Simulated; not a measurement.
# Ga_i (4-fold void) (0) in a 54-atom cell of GaP (F-43m), part 2 of 2

Wanted: the geometry of Ga_i (4-fold void) at charge 0 in GaP (F-43m), and the states that it brings. We take a cell of 54 host atoms with 1 Ga put in.

Plane-wave PAW DFT, r2SCAN and HSE06; relaxation and single points of a defect supercell.

So far. Step 3 (Single point on the relaxed structure): The largest moments in the atoms' spheres: Ga55 0.02, Ga41 0.02, P22 0.01, P52 0.01, P36 0.01, P40 0.01 μB.

**3. Single point on the relaxed structure (continued)**

Level of this step: plane-wave PAW DFT, r2SCAN; single point of a supercell; PAW set soft_1.

Contact couplings A = (2/3) μ0 ge μB gN μN ρs / (2S h), for each element's most abundant magnetic isotope:

```csv
atom,isotope,distance from the centre (Å),contact spin density (e/Å³),A (MHz)
Ga41,69Ga,2.55,2.46,391.7
P22,31P,2.77,0.586,157.3
P52,31P,2.78,0.583,156.6
P36,31P,2.78,0.583,156.4
Ga49,69Ga,4.55,0.891,142.0
Ga17,69Ga,4.55,0.890,142.0
Ga29,69Ga,4.53,0.890,141.8
Ga45,69Ga,4.53,0.889,141.7
Ga19,69Ga,4.54,0.888,141.5
Ga3,69Ga,4.54,0.887,141.4
```

**4. Levels and charges at this geometry, HSE06**

Exact exchange opens the gap and lessens the self-interaction that spreads bound carriers; this run is a single point, since a relaxation would cost many times more. This run also reports how far each state near the gap is spread, and the spin density at the nuclei.

q0_M1.hybm/input.yaml reads:

```yaml
crystal:
  checkpoint: "../q0_M1.relax.run"
  host: checkpoint
basis:
  ecutwfc: 420
  xc_grid: 2
hamiltonian:
  xc: hse06
  pseudopotentials: { kind: paw, paw: { folder: soft_1 } }
kpoints:
  mp_grid: { grid: [2, 2, 2], shift: [0.5, 0.5, 0.5] }
magnetization:
  spin_polarized: true
  initial_magnetization: 1
  spin_locking: { lock_magnetization: hard }
scf:
  occupations: { method: fixed }
  max_iter: 80
output:
  forces: true
  charged_corrections:
    epsilon: 10.68
    static_epsilon: 12.72
    defect_position: [0.75, 0.083333, 0.75]
  eigenvalues: true
  eigenstates: { localisation: true }
  efg: {}
checkpoint:
  write: "../q0_M1.hybm.run"
  compress: false
  write_wavefunctions: false
  write_every: 100000
```

Command:

```bash
> dft run input.yaml --threads 32 --pin off --max-ram 84787MiB --backend cuda --events-out ev --progress --plain --runs-dir out --max-vram 78GiB
```

Numbers of over 12 decimals in the logs are rounded to 6 here.

Output:

```text
[...]
davidson cushion auto → on  (no smearing: the cushion is to keep the highest requested band from converging to the state above it; pin scf.eigensolver.cushion to override)
[...]
Crystal: 55 atoms, lattice volume = 1093.658 Å³
Basis set: ecut = 420 eV, 21331 PW (Γ), exchange–correlation on 160×160×160 points (8 copies of the dense FFT grid, shifted against one another)
Bands: 305, of which v1, the nominal top of the filled ones, is band 250 counted from 1 (249 counted from 0)
Symmetry: 1 space group operations
[...]
k-points: 4 of 8 (time reversal used)
[...]
Starting moments: Σ|m| = 1 μB on 55 of 55 sites
[...]
SCF iter   2: F=—  HF=-126347.189323 eV  |Δ(HF+E_count)|=    5.09e0  Δρ=1.54e-2 (↑1.45e-2 ↓1.54e-2)  dr2=6.69e0  dr2_m=1.01e-2  M=1.000 μB ∫|m|=1.010 μB  Hψ=5457
[...]
hybrid SCF converged: 2 outer / 16 inner (+14 warm-up), last move |dexx| = 3.18e-5 eV, tail = 6.93e-7 eV
Magnetization: 1.0000 μB (250.0000 up, 249.0000 down)
Absolute magnetization: 1.0508 μB (∫|ρ↑−ρ↓|, with the PAW one-centre terms)
[...]
Per-site moments (μB) at R_I (Å): [(0.00421133, 0.969567), (0.00259463, 0.968562), (0.00698836, 0.969506), [... 6 left out ...]
Free energy (F): -126375.323286 eV
Frozen-core exchange: fock
[...]
Internal energy: -126375.323286 eV  (E = F + TS)
E sigma→0 (E₀):  -126375.323286 eV
Fermi energy:    9.213340 (↑ 9.234897, ↓ 7.415470) eV
[...]
--- Forces (eV/Å), atoms counted from 1 ---
  atom   1  Ga     0.00313743    -0.00011318     0.00261058
  atom   2  P      0.00565835     0.00382547     0.00364968
  [... 2 atoms left out ...]
  atom   5  Ga    -0.05861873     0.05222502     0.06126080
  [... 1 atom left out ...]
  [... 49 more lines of this table ...]
  max |Σ_I F_I| component: 2.55e-4 eV/Å
[...]
--- Band table (eV; the first three rows and the last of 8) ---
[...]
```

It took 39 s on 1 × NVIDIA GB200 with 32 threads of Arm Neoverse V2, shared host; peak memory 5.4 GiB; 5.1 min of CPU time.

Under HSE06 at a 2×2×2 shifted mesh the largest force component on this structure is 0.06 eV/Å.

The largest moments in the atoms' spheres: Ga55 0.02, Ga41 0.02, P22 0.01, P52 0.01, P36 0.01, P40 0.01 μB.

Contact couplings A = (2/3) μ0 ge μB gN μN ρs / (2S h), for each element's most abundant magnetic isotope:

| atom | isotope | distance from the centre (Å) | contact spin density (e/Å³) | A (MHz) |
| --- | --- | --- | --- | --- |
| Ga41 | 69Ga | 2.55 | 2.41 | 384.1 |
| P22 | 31P | 2.77 | 0.631 | 169.4 |
| P52 | 31P | 2.78 | 0.628 | 168.5 |
| P36 | 31P | 2.78 | 0.627 | 168.3 |
| P40 | 31P | 2.76 | 0.486 | 130.5 |

From the caveats of place-levels on the HSE06 run of this state at a 2×2×2 shifted mesh, each cut to its opening words:

- charge 0 (1 μB): its alignment with the host at atomic sites is doubtful: the mean over the far sites moves by -0.0595 eV from their farther parts to their nearer, more than [...]
- charge 0 (1 μB): flagged: stability check not made

**5. What came out**

| Item | Value |
| --- | --- |
| charge | 0 |
| total moment | 1.00 μB, locked in the input |
| energy gained in the first finished relaxation of this state as set up | 1.69 eV, from the start as set up |
| largest displacement from the places given at the start (r2SCAN) | 0.18 Å |
| neighbours of Ga55 (r2SCAN) | Ga 2.50, Ga 2.54, Ga 2.54, Ga 2.54, P 2.75, P 2.75, P 2.75, P 2.79, P 2.79, P 2.79 Å |
| states at the filling edge (r2SCAN, 2×2×2 shifted mesh) | highest filled above lowest empty |
| largest moment in an atom's sphere (r2SCAN, 2×2×2 shifted mesh) | 0.02 μB on Ga55, 0.0 Å from the centre |
| states at the filling edge (HSE06, 2×2×2 shifted mesh) | highest filled above lowest empty |
| largest moment in an atom's sphere (HSE06, 2×2×2 shifted mesh) | 0.02 μB on Ga55, 0.0 Å from the centre |

What this shows: At charge 0 the cell relaxes by 1.69 eV from its start (a figure that depends in part on that start) in its first finished relaxation; after the last one (r2SCAN) atoms stand up to 0.18 Å from the places given at the start. place-levels (HSE06) holds charge 0 at 1 μB, and puts (+1/0) at 2.26 eV above the valence top, with a gap of 2.29 eV. The energy fell by 1.692 eV from the randomly displaced start; against the sites as typed, Ga41 ends farthest off, by 0.18 Å, once the mean shift is taken out. Under r2SCAN at a 2×2×2 shifted mesh, the highest filled level lies above the lowest empty one, over k-points or spin channels, which fixed occupations don't describe. Under r2SCAN the spin or a carrier reads as spread out; as far as it is, those hyperfine couplings shrink as the cell grows and aren't those of a centre alone. Under HSE06 at a 2×2×2 shifted mesh, the highest filled level lies above the lowest empty one, over k-points or spin channels, which fixed occupations don't describe. Under HSE06 the spin or a carrier reads as spread out; as far as it is, those hyperfine couplings shrink as the cell grows and aren't those of a centre alone. What this leaves open (r2SCAN results): r2SCAN makes the gap too small and tends to spread out bound carriers.

[Logs are printed without paths, hosts, clocks, repeated set-up lines and the standing remarks that a program may print on its own settings, such as how far it seeks lower states.]

[Hosts, paths, dates, database ids (printed as entryN), source tags and the programs' standing remarks are cut or masked in the printed files.]

[A defect's name tells the site on which it was built; relaxed atoms can leave that site.]

[For some hosts the program warned that the k-mesh of the response run may be too coarse for force constants and the static dielectric constant; such warnings are not shown here.]
